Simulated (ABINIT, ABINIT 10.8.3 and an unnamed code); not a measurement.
# BeTe (F-43m): Bethe-Salpeter spectra with ABINIT

Aim: the absorption spectrum of BeTe (F-43m) with electron-hole interaction, and what each part of the kernel does.

Main program and level: ABINIT 10.8.3 and the unnamed code; PBE and many-body steps on it, plane waves.

## (1) The structure

Symmetry: F-43m, No. 216, cubic system. The conventional cell has a = 5.663 Å, b = 5.663 Å, c = 5.663 Å, α = 90.00°, β = 90.00°, γ = 90.00°. Be has 4 Te at 2.45 Å nearest. Nearest to Te lie 4 Be at 2.45 Å. Farther neighbours and most contacts between anions are not listed.

Structure file:

```cif
data_structure
_symmetry_space_group_name_H-M 'F-43m'
_symmetry_Int_Tables_number 216
_cell_length_a 5.6629
_cell_length_b 5.6629
_cell_length_c 5.6629
_cell_angle_alpha 90.000
_cell_angle_beta 90.000
_cell_angle_gamma 90.000
_cell_volume 181.60
loop_
_atom_site_label
_atom_site_type_symbol
_atom_site_symmetry_multiplicity
_atom_site_Wyckoff_symbol
_atom_site_fract_x
_atom_site_fract_y
_atom_site_fract_z
_atom_site_occupancy
Be1 Be 4 a 0.00000 0.00000 0.00000 1
Te1 Te 4 c 0.25000 0.25000 0.25000 1
```

The cell and positions are those that the Materials Project relaxed with its own functionals (PBE, PBE+U or r2SCAN), kept fixed. Spin-orbit coupling is left out unless a step names it.

## (2) Empty states on the mesh, 6×6×6 mesh, 106 bands

This step: ABINIT 10.8.3; DFT, PBE, plane waves, norm-conserving pseudopotentials.

The sums over transitions need many empty states on a uniform mesh; this step solves for them.

The input, run.abi:

```
acell 3*1.0 Angstrom
rprim 
  -0.000000000000 2.831458787600 2.831458787600
  2.831458787600 0.000000000000 2.831458787600
  2.831458787600 2.831458787600 0.000000000000
ntypat 2
znucl 4 52
natom 2
typat 1 2
xred 
  0.000000000000 0.000000000000 0.000000000000
  0.750000000000 0.750000000000 0.750000000000
pp_dirpath "pseudos"
pseudos "Be.upf, Te.upf"
ecut 38
ngkpt 6 6 6
nshiftk 1
shiftk 0 0 0
kptopt 1
chksymbreak 0
irdden 1
istwfk *1
nband 106
prtvol 0
optdriver 6
gwr_task "HDIAGO"
paral_kgb 0
occopt 1
indata_prefix "in"
outdata_prefix "out"
tmpdata_prefix "tmp"
```

The run is started by

```bash
> OMP_NUM_THREADS=1 mpirun -n 8 abinit run.abi > log
```

The program printed:

```text
.Version 10.8.3 of ABINIT. v10.8.2 released Aug 2026.

 Symmetries : space group F-4 3 m (#216); Bravais cF (face-center cubic)
[... echo of the input left out ...]
== DATASET  1 ==================================================================
-   mpi_nproc: 8, omp_nthreads: 1 (-1 if OMP is not activated)

--- !DatasetInfo
iteration_state: {dtset: 1, }
dimensions: {natom: 2, nkpt: 16, mband: 106, nsppol: 1, nspinor: 1, nspden: 1, mpw: 3479, }
cutoff_energies: {ecut:  38.0, pawecutdg:  -1.0, }
[...]
Indirect band gap semiconductor
 Fundamental gap:     2.028 (eV)
   VBM:     3.976 (eV) at k: [ 0.0000E+00,  0.0000E+00,  0.0000E+00]
   CBM:     6.004 (eV) at k: [ 5.0000E-01,  5.0000E-01,  0.0000E+00]
 Direct gap:         3.658 (eV) at k: [ 0.0000E+00,  0.0000E+00,  0.0000E+00]

== END DATASET(S) ==============================================================
================================================================================

 -outvars: echo values of variables after computation  --------
           etotal      0.0000000000E+00
            nband         106
             nkpt          16
          spgroup         216
 [... the other variables as echoed above ...]

 Calculation completed.
```

Wall time 58 s (8 MPI ranks of Arm Neoverse V2, shared host); peak memory 5.5 GiB; 7.7 min of CPU time.

Numbers from this step:

- gap: 2.028 eV
- k of the valence top: 0, 0, 0
- k of the conduction bottom: 0.5, 0.5, 0
- least direct gap: 3.658 eV
- k points computed: 16
- lowest point of the top converged band, above the valence top: 79.4656 eV

On this mesh the gap is 2.028 eV.

The density comes from a self-consistent run that is not shown.

## (3) Screening, 6×6×6 mesh, 98 bands, screening to 149.7 eV

The RPA dielectric matrix is built and inverted for each q.

This step: RPA screening on PBE, plane waves, norm-conserving pseudopotentials.

Edit run.abi of step 2 so:

```diff
@@ -20,10 +20,11 @@
 chksymbreak 0
-irdden 1
 istwfk *1
-nband 106
-prtvol 0
-optdriver 6
-gwr_task "HDIAGO"
-paral_kgb 0
 occopt 1
+irdwfk 1
+optdriver 3
+nband 98
+ecuteps 5.5
+inclvkb 2
+awtr 1
+symchi 1
 indata_prefix "in"
```

The program printed:

```text
.Version 10.8.3 of ABINIT. v10.8.2 released Aug 2026.

 Symmetries : space group F-4 3 m (#216); Bravais cF (face-center cubic)
[... echo of the input left out ...]
== DATASET  1 ==================================================================
-   mpi_nproc: 8, omp_nthreads: 1 (-1 if OMP is not activated)

--- !DatasetInfo
iteration_state: {dtset: 1, }
dimensions: {natom: 2, nkpt: 16, mband: 98, nsppol: 1, nspinor: 1, nspden: 1, mpw: 3479, }
cutoff_energies: {ecut:  38.0, pawecutdg:  -1.0, }
[...]
--------------------------------------------------------------------------------
[... chi0 elements left out ...]
 For q-point:  0.000010 0.000020 0.000030
  dielectric constant =   7.2926
  dielectric constant without local fields =   8.3959

  Average fulfillment of the sum rule on Im[epsilon] for q-point    1 :     79.67  [%]
[... wings left out ...]
  q-point number  2        q = ( 0.166667, 0.000000, 0.000000) [r.l.u.]
--------------------------------------------------------------------------------
[... chi0 elements left out ...]
  Average fulfillment of the sum rule on Im[epsilon] for q-point    2 :    105.34  [%]

 [... 14 further q-points ...]
```

It took 62 s on 8 MPI ranks; peak memory 2.1 GiB; 8.2 min of CPU time.

This step gave:

- ε∞ with local fields, on this mesh, along the program's q direction: 7.293
- the same without local fields: 8.396
- plasma frequency: 24.65 eV
- plane waves in the screening matrix: 169

Local fields lower ε∞ by 13 %.

## (4) Self-energy, 6×6×6 mesh, 98 bands, screening to 149.7 eV

The self-energy is evaluated for the states that the input lists, and the levels follow from it, in one-shot runs by the linearised quasiparticle equation.

This step: G0W0 on PBE, plane waves, norm-conserving pseudopotentials.

Edit run.abi of step 3 so:

```diff
@@ -23,8 +23,17 @@
 irdwfk 1
-optdriver 3
+optdriver 4
 nband 98
+gwcalctyp 0
+ecutsigx 38
+symsigma 1
+nkptgw 2
+kptgw 
+  0.0000000000 0.0000000000 0.0000000000
+  0.5000000000 0.5000000000 0.0000000000
+bdgw 
+  8 13
+  9 12
 ecuteps 5.5
-inclvkb 2
-awtr 1
-symchi 1
+irdscr 1
+ppmodel 1
 indata_prefix "in"
```

The program printed:

```text
.Version 10.8.3 of ABINIT. v10.8.2 released Aug 2026.

 Symmetries : space group F-4 3 m (#216); Bravais cF (face-center cubic)
[... echo of the input left out ...]
== DATASET  1 ==================================================================
-   mpi_nproc: 8, omp_nthreads: 1 (-1 if OMP is not activated)

--- !DatasetInfo
iteration_state: {dtset: 1, }
dimensions: {natom: 2, nkpt: 16, mband: 98, nsppol: 1, nspinor: 1, nspden: 1, mpw: 3479, }
cutoff_energies: {ecut:  38.0, pawecutdg:  -1.0, }
[...]
Band     E0 <VxcDFT>   SigX SigC(E0)      Z dSigC/dE  Sig(E)    E-E0       E
[...]
11   6.004  -8.757  -4.901  -3.676   0.814  -0.228  -8.610   0.147   6.150
       12   6.690  -9.557  -5.481  -3.719   0.809  -0.237  -9.268   0.289   6.979

== END DATASET(S) ==============================================================
================================================================================

 -outvars: echo values of variables after computation  --------
           etotal      0.0000000000E+00
            nband          98
             nkpt          16
          spgroup         216
 [... the other variables as echoed above ...]

 Calculation completed.
```

Wall time 6.3 s (8 MPI ranks); peak memory 1.7 GiB.

This step gave:

```
G0W0 gap on the points computed              : 3.362 eV
starting gap on the mesh                     : 2.028 eV
k of the valence top                         : 0, 0, 0
k of the conduction bottom                   : 0.5, 0.5, 0
least direct G0W0 gap on the computed points : 5.273 eV
```

The gap on the mesh goes from 2.03 eV to 3.36 eV, a correction of +1.33 eV.

The gap opens by 1.334 eV; the next steps shift the empty bands rigidly by 1.334 eV. The least direct G0W0 gap is 5.273 eV, so this shift leaves the direct transitions −0.28 eV off.

## (5) Beyond Tamm-Dancoff

Light makes an electron and a hole together. The Bethe-Salpeter equation adds their screened attraction and their exchange, in a window of bands around the gap.

This step: Bethe-Salpeter equation on PBE with a scissors shift, plane waves, norm-conserving pseudopotentials.

Edit run.abi of step 4 so:

```diff
@@ -23,17 +23,17 @@
 irdwfk 1
-optdriver 4
-nband 98
-gwcalctyp 0
-ecutsigx 38
-symsigma 1
-nkptgw 2
-kptgw 
-  0.0000000000 0.0000000000 0.0000000000
-  0.5000000000 0.5000000000 0.0000000000
-bdgw 
-  8 13
-  9 12
-ecuteps 5.5
+optdriver 99
+bs_calctype 1
+mbpt_sciss 1.334 eV
+bs_loband 9
+nband 12
+bs_exchange_term 1
+bs_coulomb_term 11
+bs_coupling 1
+bs_algorithm 1
+bs_freq_mesh 0 9 0.05 eV
+zcut 0.15 eV
+ecuteps 4
+ecutwfn 19
+inclvkb 2
 irdscr 1
-ppmodel 1
 indata_prefix "in"
```

The program printed:

```text
.Version 10.8.3 of ABINIT. v10.8.2 released Aug 2026.

 Symmetries : space group F-4 3 m (#216); Bravais cF (face-center cubic)
[... echo of the input left out ...]
== DATASET  1 ==================================================================
-   mpi_nproc: 8, omp_nthreads: 1 (-1 if OMP is not activated)

--- !DatasetInfo
iteration_state: {dtset: 1, }
dimensions: {natom: 2, nkpt: 16, mband: 12, nsppol: 1, nspinor: 1, nspden: 1, mpw: 1243, }
cutoff_energies: {ecut:  19.0, pawecutdg:  -1.0, }
electrons: {nelect:   2.00000000E+01, charge:   0.00000000E+00, occopt:   1.00000000E+00, tsmear:   1.00000000E-02, }

 Exciton: Calculation of dielectric properties by solving the Bethe-Salpeter equation
 in frequency domain and reciprocal space on a transitions basis set.
 Based on a program developed by L. Reining, V. Olevano, F. Sottile,
 S. Albrecht, and G. Onida. Incorporated in ABINIT by M. Giantomassi.

.Using double precision arithmetic ; gwpc =  8

[... cell and pseudopotentials left out ...]
--------------------------------------------------------------------------------

 ==== K-mesh for the wavefunctions ====
 Number of points in the irreducible wedge :    16
[... list of points left out ...]
 Together with 24 symmetry operations and time-reversal symmetry
 yields   216 points in the full Brillouin Zone.

 ==== Q-mesh for the screening function ====
 Number of points in the irreducible wedge :    16
[... list of points left out ...]
 Together with 24 symmetry operations and time-reversal symmetry
 yields   216 points in the full Brillouin Zone.

 vcoul_init : cutoff-mode = AUXILIARY_FUNCTION
 q-points for optical limit:   1
     1)      0.000010    0.000020    0.000030
 setmesh: FFT mesh size selected  =    24x   24x   24
          total number of points  =        13824

 ==== Fundamental parameters for the solution of the Bethe-Salpeter equation: ====
 Algorithm: Direct diagonalization.
 Dimension of the v, W matrices,  npweps  = 113
 Cutoff for the wavefunctions,    npwwfn  = 1243
 Number of k-points in the IBZ,   nkibz   = 16
 Highest empty band included,     nband   = 12
 === Spin UP ===
 Number of resonant transitions          864
 Lowest occupied state                   9
 Highest occupied state                  10
 Lowest unoccupied state                 11
 Highest unoccupied state                12
 Minimum frequency [eV]           Emin    =   0.00
 Maximum frequency [eV]           Emax    =   9.00
 Frequency step [eV]              dE      =   0.05
 Lorentzian broadening [eV]       eta     =   0.15
 RPA L0 with KS energies and KS wavefunctions
 Scissors operator energy [eV] =          1.33
 Local fields effects (v term) included
 Excitonic effects (W term) included
 Full W_GG' included
 W is read from an external SCR file
 Resonant + Coupling calculation

 Calculating epsilon_Macro(q-->0,w), along the following directions:
 q = (  0.983328  0.000000  0.000000) [r.l.u.]
 q = (  0.000000  0.983328  0.000000) [r.l.u.]
 q = (  0.000000  0.000000  0.983328) [r.l.u.]
 q = (  0.000000  0.851587  0.851587) [r.l.u.]
 q = (  0.851587  0.000000  0.851587) [r.l.u.]
 q = (  0.851587  0.851587  0.000000) [r.l.u.]
 Number of electrons calculated from density =   19.9390; Expected =   20.0000
 average of density, n =  0.065080
 r_s =    1.5423
 omega_plasma =   24.6081 [eV]

. Writing resonant excitonic Hamiltonian on file out_BSR; file size=   0.01 [Gb].
. Writing coupling excitonic Hamiltonian on file out_BSC; file size=   0.01 [Gb].
. Direct diagonalization of the full excitonic Hamiltonian, Matrix size= 1728
. Using LAPACK sequential version to solve FHv = ev with H positive definite.
 First excitonic eigenvalue:    4.72 [eV].
 Last  excitonic eigenvalue:   11.79 [eV].

 GW  direct gap       4.99  0.00 [eV]
 EXC direct gap       4.72  0.00 [eV]
 EXC binding energy   0.27  0.00 [eV]

 Excitonic eigenvalues up to the GW energy gap [eV]
865 (  4.72  0.00)
866 (  4.72  0.00)
867 (  4.72  0.00)
868 (  4.73  0.00)
869 (  4.85  0.00)
870 (  4.86  0.00)
[...]
882 (  4.91  0.00)
883 (  4.91  0.00)
884 (  4.91  0.00)

 Macroscopic dielectric function:
 omega [eV] <KS_RPA_nlf>  <GW_RPA_nlf>  <BSE>
   0.0000   6.8807   0.0000   5.6180   0.0000   5.9091  -0.0000
   0.0500   6.8814   0.0039   5.6183   0.0018   5.9095   0.0023
   0.1000   6.8833   0.0077   5.6192   0.0036   5.9107   0.0047
   0.1500   6.8865   0.0116   5.6207   0.0054   5.9127   0.0071
   0.2000   6.8910   0.0155   5.6229   0.0073   5.9154   0.0094
   0.2500   6.8968   0.0194   5.6256   0.0091   5.9189   0.0118
   0.3000   6.9039   0.0234   5.6289   0.0109   5.9232   0.0142
   0.3500   6.9123   0.0274   5.6328   0.0128   5.9283   0.0166
   0.4000   6.9221   0.0314   5.6374   0.0146   5.9343   0.0190
   0.4500   6.9332   0.0355   5.6426   0.0165   5.9410   0.0214

 Writing KS-RPA macroscopic dielectric function without local fields to file: out_RPA_NLF_MDF
 Writing GW-RPA macroscopic dielectric function without local fields to file: out_GW_NLF_MDF
 Writing EXC Macroscopic dielectric function to file: out_EXC_MDF

== END DATASET(S) ==============================================================
================================================================================

 -outvars: echo values of variables after computation  --------
           etotal      0.0000000000E+00
            nband          12
             nkpt          16
          spgroup         216
 [... the other variables as echoed above ...]

 Calculation completed.
```

Run time: 44 s. Hardware: 8 MPI ranks; peak memory 0.74 GiB.

Numbers from this step:

| Item | Value |
| --- | --- |
| direct gap of the transition levels | 4.992 eV |
| transitions in the window | 864 |
| lowest state | 4.72 eV |
| binding of the lowest state below the direct gap | 0.2720 eV |
| Coulomb term of one mesh cell | 0.2620 eV |

The binding is 1.0 times the screened Coulomb term of one mesh cell (0.26 eV), so it is not shown settled.

The lowest state lies at 4.720 eV, 0.272 eV under the direct gap.

Mean over the three Cartesian directions of q; broadening 0.15 eV; transition window only. Limits: finite bands, cutoff and mesh; exchange with frozen shells missing; no spin-orbit coupling; exciton not shown settled in the k mesh. Table of ε₂ by photon energy; read off at these points:

```
photon energy (eV)     BSE  no electron-hole interaction  Kohn-Sham, no shift
             0.000       0                             0                    0
             0.250  0.0118                       0.00907               0.0194
             0.500  0.0239                        0.0184               0.0396
             0.750  0.0367                        0.0281               0.0612
             1.000  0.0504                        0.0383               0.0852
             1.250  0.0656                        0.0495                0.113
             1.500  0.0829                        0.0619                0.146
             1.750   0.103                        0.0759                0.187
             2.000   0.127                        0.0920                0.239
             2.250   0.156                         0.111                0.310
             2.500   0.192                         0.134                0.410
             2.750   0.239                         0.162                0.563
             3.000   0.302                         0.197                0.822
             3.250   0.391                         0.243                 1.35
             3.500   0.522                         0.304                 2.85
             3.750   0.732                         0.391                 8.41
             4.000    1.11                         0.521                 13.7
             4.250    1.92                         0.733                 10.8
             4.500    4.41                          1.13                 17.0
             4.750    15.3                          2.13                 25.4
             4.850    21.1                          3.04                 34.2
             4.900    20.9                          3.75                 36.5
             5.000    18.8                          5.84                 31.6
             5.250    13.6                          11.7                 10.2
             5.500    19.3                          13.0                 6.87
             5.750    21.4                          13.2                 6.58
             5.900    25.8                          19.0                 5.81
             6.000    21.7                          20.4                 4.79
             6.250    7.76                          36.6                 3.41
             6.500    4.73                          14.3                 5.00
             6.750    5.13                          6.89                 4.67
             7.000    3.95                          7.18                 7.14
             7.250    2.37                          5.75                 5.47
             7.500    3.45                          3.26                 3.57
             7.750    2.98                          4.74                 2.86
             8.000    5.63                          4.15                 2.36
             8.100    5.99                          4.85                 1.64
             8.250    5.14                          6.84                0.902
             8.500    3.58                          6.20                0.466
             8.750    2.92                           4.3                0.317
             9.000    2.20                          3.48                0.236
```

(Part 1 of 3 ends here.)

[Paths, hosts, dates, memory and timing lines, banners, echoed tables and standing remarks are left out of the program output.]

[Logs are printed without paths, hosts, clocks, repeated set-up lines and the standing remarks that a program may print on its own settings, such as how far it seeks lower states.]

[Runs of the session that timed out or met a known fault of the program may be left out.]

[Hosts, paths, dates, database ids (printed as entryN), source tags and the programs' standing remarks are cut or masked in the printed files.]

[G0W0 gaps are taken among the corrected bands and points alone; a level outside them can change the order at an edge.]

[Where the unnamed code stands beside ABINIT at settings called matched, ABINIT's density can come from a denser mesh and the files from another edition; pairs whose starting gaps differed by over 0.03 eV were left out, so agreement reads better than it is.]
